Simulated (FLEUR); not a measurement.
## E(M) of NaCrO2

How stiff is the moment of NaCrO2, and are there other minima?

Calculated with FLEUR MaX-R8.1; LDA (VWN); all-electron FLAPW, Dirac cores, scalar-relativistic bands.

### 1. Set-up

Symmetry: R-3m, No. 166, trigonal system. Conventional cell: a = 2.991 Å, b = 2.991 Å, c = 15.762 Å, α = 90.00°, β = 90.00°, γ = 120.00°. Na has 6 O at 2.34 Å nearest. Nearest to Cr lie 6 O at 2.02 Å. Nearest to O lie 3 Cr at 2.02 Å and 3 Na at 2.34 Å. Farther neighbours and most contacts between anions are not listed.

The cell comes from a database of computed structures and need not be the stable phase.

### 2. Unconstrained state

The free run tells which range of moments is worth scanning.

inpgen writes inp.xml from crystal.txt; cutoffs, mixing, functional, smearing and local orbitals are then set in the file. The k list default-1 (kpts.xml, not shown) is a Γ-centred 8×8×8 mesh; where the ranks do not divide the number of points, some are split in two of half the weight.

inp.xml

```
<?xml version="1.0" encoding="UTF-8" standalone="no"?>
<fleurInput fleurInputVersion="0.39">
   <comment>
      NaCrO2
   </comment>
   <calculationSetup>
      <cutoffs Kmax="4.4" Gmax="13.2" GmaxXC="13.2" numbands="0"/>
      <scfLoop itmax="90" minDistance="0.00002" maxIterBroyd="15" imix="Anderson" alpha="0.05" precondParam="0.0" spinf="2.0" sdNocoIR="T"/>
      <coreElectrons ctail="T" frcor="F" kcrel="0" coretail_lmax="0"/>
      <xcFunctional name="vwn" relativisticCorrections="F"/>
      <magnetism jspins="2"/>
      <soc l_soc="F" theta="0.0" phi="0.0" spav="F"/>
      <expertModes spex="0" secvar="F"/>
      <geometryOptimization l_f="F" forcealpha="1.0" forcemix="BFGS" epsdisp="0.00001" epsforce="0.00001"/>
      <ldaU l_linMix="F" mixParam="0.05" spinf="1.0"/>
   </calculationSetup>
   <cell>
      <bzIntegration valenceElectrons="35.0" mode="hist" fermiSmearingEnergy="0.00293995">
         <kPointListSelection listName="default-1"/>
         <xi:include xmlns:xi="http://www.w3.org/2001/XInclude" href="kpts.xml"> </xi:include>
      </bzIntegration>
      <xi:include xmlns:xi="http://www.w3.org/2001/XInclude" href="sym.xml"> </xi:include>
      <bulkLattice scale="1.0">
         <bravaisMatrix>
            <row-1>    2.8259005881939228     1.6315344652407662     9.9288296766646784</row-1>
            <row-2>   -2.8259005881939228     1.6315344652407662     9.9288296766646784</row-2>
            <row-3>    0.0000000000000000    -3.2630689306516074     9.9288296766457798</row-3>
         </bravaisMatrix>
      </bulkLattice>
   </cell>
   <atomSpecies>
      <species name="Sodium (Na)" element="Na" atomicNumber="11">
         <mtSphere radius="2.8" gridPoints="925" logIncrement="0.012"/>
         <atomicCutoffs lmax="10" lnonsphr="8"/>
         <electronConfig flipSpins="F">
            <coreConfig>(1s1/2)</coreConfig>
            <valenceConfig>(2s1/2) (2p1/2) (2p3/2) (3s1/2)</valenceConfig>
            <stateOccupation state="(3s1/2)" spinUp="0.500000" spinDown="0.500000"/>
         </electronConfig>
         <energyParameters s="3" p="3" d="3" f="4"/>
         <lo type="SCLO" l="0" n="2" eDeriv="0"/>
         <lo type="SCLO" l="1" n="2" eDeriv="0"/>
      </species>
      <species name="Chromium (3.000" element="Cr" atomicNumber="24">
         <mtSphere radius="2.37" gridPoints="783" logIncrement="0.015"/>
         <atomicCutoffs lmax="8" lnonsphr="6"/>
         <electronConfig flipSpins="F">
            <coreConfig>(1s1/2) (2s1/2) (2p1/2) (2p3/2)</coreConfig>
            <valenceConfig>(3s1/2) (3p1/2) (3p3/2) (4s1/2) (3d3/2) (3d5/2)</valenceConfig>
            <stateOccupation state="(4s1/2)" spinUp="0.5" spinDown="0.5"/>
            <stateOccupation state="(3d3/2)" spinUp="1.0" spinDown="1.0"/>
            <stateOccupation state="(3d5/2)" spinUp="3.0" spinDown="0.0"/>
         </electronConfig>
         <energyParameters s="4" p="4" d="3" f="4"/>
         <lo type="SCLO" l="0" n="3" eDeriv="0"/>
         <lo type="SCLO" l="1" n="3" eDeriv="0"/>
      </species>
      <species name="Oxygen (O)" element="O" atomicNumber="8">
         <mtSphere radius="1.34" gridPoints="443" logIncrement="0.024"/>
         <atomicCutoffs lmax="6" lnonsphr="4"/>
         <electronConfig flipSpins="F">
            <coreConfig>(1s1/2)</coreConfig>
            <valenceConfig>(2s1/2) (2p1/2) (2p3/2)</valenceConfig>
            <stateOccupation state="(2p1/2)" spinUp="0.666667" spinDown="0.666667"/>
            <stateOccupation state="(2p3/2)" spinUp="1.333333" spinDown="1.333333"/>
         </electronConfig>
         <energyParameters s="2" p="2" d="3" f="4"/>
      </species>
   </atomSpecies>
   <atomGroups>
      <atomGroup species="Sodium (Na)">
         <relPos label="                   1">1.000/2.000 1.000/2.000 1.000/2.000</relPos>
         <force calculate="T" relaxXYZ="TTT"/>
      </atomGroup>
      <atomGroup species="Chromium (3.000">
         <relPos label="                   2">.0000000000 .0000000000 .0000000000</relPos>
         <force calculate="T" relaxXYZ="TTT"/>
      </atomGroup>
      <atomGroup species="Oxygen (O)">
         <relPos label="                   3">.2671962800 .2671962800 .2671962800</relPos>
         <relPos label="                   4">-.2671962800 -.2671962800 -.2671962800</relPos>
         <force calculate="T" relaxXYZ="TTT"/>
      </atomGroup>
   </atomGroups>
   <output dos="F" band="F" slice="F">
      <bandDOS minEnergy="-.5*Htr" maxEnergy="0.5*Htr" sigma="0.015" storeEVData="T"/>
      <plotting iplot="0" polar="F">
         <plot TwoD="T" vec1="  1.0  0.0  0.0" vec2="  0.0  1.0  0.0" vec3="  0.0  0.0  1.0" zero="  0.0  0.0  0.0" file="plot"/>
      </plotting>
      <moessbauerParams electricFieldGradient="F" isomerShift="F" coreHyperfine="F" valenceHyperfine="F"/>
   </output>
</fleurInput>
```

crystal.txt

```
NaCrO2
&input film=F cartesian=F /
1.49540219157  0.86337085782  5.25411039590
-1.49540219157  0.86337085782  5.25411039590
0.00000000000  -1.72674171573  5.25411039589
1.8897261246
1.0 1.0 1.0

4
11 0.50000000000  0.50000000000  0.50000000000
24 0.00000000000  0.00000000000  0.00000000000 : 3.000
8 0.26719628000  0.26719628000  0.26719628000
8 0.73280372000  0.73280372000  0.73280372000

&kpt div1=8 div2=8 div3=8 gamma=T /
```

Launch:

```bash
$ OMP_NUM_THREADS=1 inpgen -f crystal.txt > inpgen.log  # inp.xml is then edited as shown
$ OMP_NUM_THREADS=1 mpirun -n 4 fleur_MPI > fleur.log
```

Log:

```text
Welcome to FLEUR        (www.flapw.de)
      MaX-Release 8.1          (www.max-centre.eu)

 ========== k-point set info ==========
 Selected k-point list: default-1
 k-point list type: mesh
 0 x 0 x 0
 Number of k points: 68

 ------------Calculation Setup---------------------------
 Number of MPI-tasks      :            4
 Number of PE/node        :            4
 Number of OMP-threads    :            1
 k-points in parallel     :            4
 pe's per k-point         :            1
 No of k-point loops      :           17
 Eigenvalue solver        :       lapack
 Number of basis functions:          431
 Approximate size of matrices (H+S) per k-point:         0.003 GB
 --------------------------------------------------------
 Iteration:     1   Distance:      39.13764793 me/bohr^3
 Iteration:     2   Distance:      32.50613276 me/bohr^3
 Iteration:     3   Distance:      15.03314446 me/bohr^3
 Iteration:     4   Distance:      12.12866909 me/bohr^3
 Iteration:     5   Distance:       5.48686483 me/bohr^3
 Iteration:     6   Distance:       6.29922172 me/bohr^3
 Iteration:     7   Distance:       1.62710935 me/bohr^3
 Iteration:     8   Distance:       2.01691011 me/bohr^3
 Iteration:     9   Distance:       0.27686583 me/bohr^3
 Iteration:    10   Distance:       0.20826983 me/bohr^3
 Iteration:    11   Distance:       0.04569410 me/bohr^3
 Iteration:    12   Distance:       0.06085132 me/bohr^3
 Iteration:    13   Distance:       0.01277081 me/bohr^3
 Iteration:    14   Distance:       0.01090354 me/bohr^3
 Iteration:    15   Distance:       0.00763704 me/bohr^3
 Iteration:    16   Distance:       0.00626412 me/bohr^3
 Iteration:    17   Distance:       0.00320339 me/bohr^3
 Iteration:    18   Distance:       0.00196030 me/bohr^3
 Iteration:    19   Distance:       0.00056378 me/bohr^3
 Iteration:    20   Distance:       0.00048285 me/bohr^3
 Iteration:    21   Distance:       0.00017647 me/bohr^3
 Iteration:    22   Distance:       0.00004439 me/bohr^3
 Iteration:    23   Distance:       0.00001114 me/bohr^3

 ********************************************************************
 Run finished successfully
 Stop message:
   all done
 ********************************************************************

--- out.xml (last complete iteration) ---
<iteration numberForCurrentRun="   23" overallNumber="   23">
         [... left out ...]
         <bandgap value="0.8950485078" units="eV"/>
         <sumValenceSingleParticleEnergies value="-10.6499319832" units="Htr"/>
         <FermiEnergy value="0.5256335832" units="Htr"/>
         <valenceDensity>
            <mtCharges spin="1">
               <mtCharge atomType="1" total="4.4432167" s="1.1037128" p="3.1476656" d="0.1175370" f="0.0476092"/>
               <mtCharge atomType="2" total="7.8540439" s="1.1547688" p="3.2090250" d="3.4036523" f="0.0635753"/>
               <mtCharge atomType="3" total="2.1301706" s="0.6547976" p="1.4717876" d="0.0031281" f="0.0003873"/>
            </mtCharges>
            <mtCharges spin="2">
               <mtCharge atomType="1" total="4.4348375" s="1.1021132" p="3.1517529" d="0.1138184" f="0.0429921"/>
               <mtCharge atomType="2" total="5.0394246" s="1.1309492" p="3.1890199" d="0.6375690" f="0.0589053"/>
               <mtCharge atomType="3" total="2.1167295" s="0.6560095" p="1.4594609" d="0.0011280" f="0.0001043"/>
            </mtCharges>
            <spinDependentCharge spin="1" total="18.9997546" interstitial="2.4421528" mtSpheres="16.5576017"/>
            <spinDependentCharge spin="2" total="16.0002454" interstitial="2.2925243" mtSpheres="13.7077211"/>
            <totalCharge value="35.0000000000"/>
         </valenceDensity>
         [... left out ...]
         <allElectronCharges>
            <spinDependentCharge spin="1" total="26.9997546" interstitial="2.4421550" mtSpheres="24.5575996"/>
            <spinDependentCharge spin="2" total="24.0002454" interstitial="2.2925265" mtSpheres="21.7077189"/>
            <totalCharge value="50.9999999990"/>
         </allElectronCharges>
         <magneticMomentsInMTSpheres units="muBohr">
            <globalMagMoment atomType="1" vec="0.00000   0.00000   0.00838"/>
            <localMagMoment atomType="1" vec="0.00000   0.00000   0.00838"/>
            <globalMagMoment atomType="2" vec="0.00000   0.00000   2.81462"/>
            <localMagMoment atomType="2" vec="0.00000   0.00000   2.81462"/>
            <globalMagMoment atomType="3" vec="0.00000   0.00000   0.01344"/>
            <localMagMoment atomType="3" vec="0.00000   0.00000   0.01344"/>
         </magneticMomentsInMTSpheres>
         <moessbauerParams unitsHFF="kG" unitsIS="e/bohr^3" unitsEFG="Htr/bohr^2">
         </moessbauerParams>
         <totalEnergy value="    -1360.3387071367" units="Htr">
            <sumOfEigenvalues value="     -754.3630147063">
               <coreElectrons value="-743.7130827231"/>
               <valenceElectrons value="-10.6499319832"/>
            </sumOfEigenvalues>
            <densityCoulombPotentialIntegral value="-2023.9150592385"/>
            <densityEffectivePotentialIntegral value="-2125.1876213450"/>
            <chargeDenXCDenIntegral value="-76.6281888433"/>
            <FockExchangeEnergyValence value="0.0000000000"/>
            <FockExchangeEnergyCore value="0.0000000000"/>
            <atomTypeDependentContributions atomType="1">
               <electronNucleiInteractionDifferentMTs value="195.2728450765"/>
               <MadelungTerm value="-3.3885372785"/>
            </atomTypeDependentContributions>
            <atomTypeDependentContributions atomType="2">
               <electronNucleiInteractionDifferentMTs value="1249.1622790450"/>
               <MadelungTerm value="-11.2038310409"/>
            </atomTypeDependentContributions>
            <atomTypeDependentContributions atomType="3">
               <electronNucleiInteractionDifferentMTs value="170.5195920192"/>
               <MadelungTerm value="-13.0305108529"/>
            </atomTypeDependentContributions>
            <tkbTimesEntropy value="0.0000109488"/>
            <freeEnergy value="-1360.3387180855"/>
            <extrapolationTo0K value="-1360.3387126111"/>
         </totalEnergy>
         <densityConvergence units="me/bohr^3">
            <chargeDensity spin="1" distance="0.0000072281"/>
            <chargeDensity spin="2" distance="0.0000050521"/>
            <overallChargeDensity distance="0.0000111424"/>
            <spinDensity distance="0.0000056022"/>
         </densityConvergence>
      </iteration>
```

Run time: 45 s. Hardware: 4 MPI ranks of Intel Xeon 6975P-C (Granite Rapids), shared host; peak memory 0.34 GiB.

Spin moment in the muffin-tin sphere by atom:

```csv
atom,spin moment in the muffin-tin sphere (μB)
Na1,0.01
Cr2,2.81
O3,0.01
O4,0.01
```

Numbers from this step:

* free energy: -37016.7023 eV
* program's band gap on this mesh (in a metal only a level spacing): 0.8950 eV
* magnetization: 2.999 μB
* final state: ferromagnetic

After 23 cycles the largest moment stands at 2.81 μB.

### 3. No spin polarisation

Changes to inp.xml since step 2:

```diff
@@ -10,3 +10,3 @@
       <xcFunctional name="vwn" relativisticCorrections="F"/>
-      <magnetism jspins="2"/>
+      <magnetism jspins="1"/>
       <soc l_soc="F" theta="0.0" phi="0.0" spav="F"/>
@@ -43,3 +43,3 @@
       </species>
-      <species name="Chromium (3.000" element="Cr" atomicNumber="24">
+      <species name="Chromium (Cr)" element="Cr" atomicNumber="24">
          <mtSphere radius="2.37" gridPoints="783" logIncrement="0.015"/>
@@ -49,5 +49,5 @@
             <valenceConfig>(3s1/2) (3p1/2) (3p3/2) (4s1/2) (3d3/2) (3d5/2)</valenceConfig>
-            <stateOccupation state="(4s1/2)" spinUp="0.5" spinDown="0.5"/>
-            <stateOccupation state="(3d3/2)" spinUp="1.0" spinDown="1.0"/>
-            <stateOccupation state="(3d5/2)" spinUp="3.0" spinDown="0.0"/>
+            <stateOccupation state="(4s1/2)" spinUp="0.500000" spinDown="0.500000"/>
+            <stateOccupation state="(3d3/2)" spinUp="1.000000" spinDown="1.000000"/>
+            <stateOccupation state="(3d5/2)" spinUp="1.500000" spinDown="1.500000"/>
          </electronConfig>
@@ -74,3 +74,3 @@
       </atomGroup>
-      <atomGroup species="Chromium (3.000">
+      <atomGroup species="Chromium (Cr)">
          <relPos label="                   2">.0000000000 .0000000000 .0000000000</relPos>
```

Changes to crystal.txt since step 2:

```diff
@@ -10,3 +10,3 @@
 11 0.50000000000  0.50000000000  0.50000000000
-24 0.00000000000  0.00000000000  0.00000000000 : 3.000
+24 0.00000000000  0.00000000000  0.00000000000
 8 0.26719628000  0.26719628000  0.26719628000
```

Log:

```text
[banner, memory and clock lines left out]
Welcome to FLEUR        (www.flapw.de)
      MaX-Release 8.1          (www.max-centre.eu)

 ========== k-point set info ==========
 Selected k-point list: default-1
 k-point list type: mesh
 0 x 0 x 0
 Number of k points: 68

 [... set-up left out ...]
 Iteration:     1   Distance:      40.28300938 me/bohr^3
 Iteration:     2   Distance:      33.28043450 me/bohr^3
 Iteration:     3   Distance:      14.55426734 me/bohr^3
 Iteration:     4   Distance:      20.26543067 me/bohr^3
 Iteration:     5   Distance:       6.81637746 me/bohr^3
 Iteration:     6   Distance:       8.50368212 me/bohr^3
 Iteration:     7   Distance:       2.22662301 me/bohr^3
 Iteration:     8   Distance:       2.14562061 me/bohr^3
[... lines left out ...]
 Iteration:    17   Distance:       0.00146795 me/bohr^3
 Iteration:    18   Distance:       0.00070114 me/bohr^3
 Iteration:    19   Distance:       0.00020519 me/bohr^3
 Iteration:    20   Distance:       0.00008715 me/bohr^3
 Iteration:    21   Distance:       0.00006709 me/bohr^3
 Iteration:    22   Distance:       0.00001057 me/bohr^3

 ********************************************************************
 Run finished successfully
 Stop message:
   all done
 ********************************************************************

--- out.xml (last complete iteration) ---
<iteration numberForCurrentRun="   22" overallNumber="   22">
         [... left out ...]
         <bandgap value="0.0329867897" units="eV"/>
         <sumValenceSingleParticleEnergies value="-10.8498087351" units="Htr"/>
         <FermiEnergy value="0.5217012883" units="Htr"/>
         [... left out ...]
         <totalEnergy value="    -1360.3040102046" units="Htr">
            <sumOfEigenvalues value="     -754.8835062807">
               <coreElectrons value="-744.0336975456"/>
               <valenceElectrons value="-10.8498087351"/>
            </sumOfEigenvalues>
         [... left out ...]
            <freeEnergy value="-1360.3077439248"/>
            <extrapolationTo0K value="-1360.3058770647"/>
         </totalEnergy>
         <densityConvergence units="me/bohr^3">
            <chargeDensity spin="1" distance="0.0000105728"/>
         </densityConvergence>
      </iteration>
```

Wall time 25 s (4 MPI ranks); peak memory 0.28 GiB.

Numbers from this step:

```
free energy                                                       : -37015.8594 eV
program's band gap on this mesh (in a metal only a level spacing) : 0.03299 eV
final state                                                       : non-magnetic (no spin polarisation)
```

Its energy lies +842.8 meV a cell from the free run's.

(Part 1 of 2 ends here.)

[Logs and program files are shortened in this print: banners, set-up blocks, solver, clock and traceback lines can be left out without a mark of their own.]

[Logs are printed without paths, hosts, clocks, repeated set-up lines and the standing remarks that a program may print on its own settings, such as how far it seeks lower states.]

[Hosts, paths, dates, database ids (printed as entryN), source tags and the programs' standing remarks are cut or masked in the printed files.]

[Where a cell is said to come from a database of computed structures, the database is the Materials Project.]
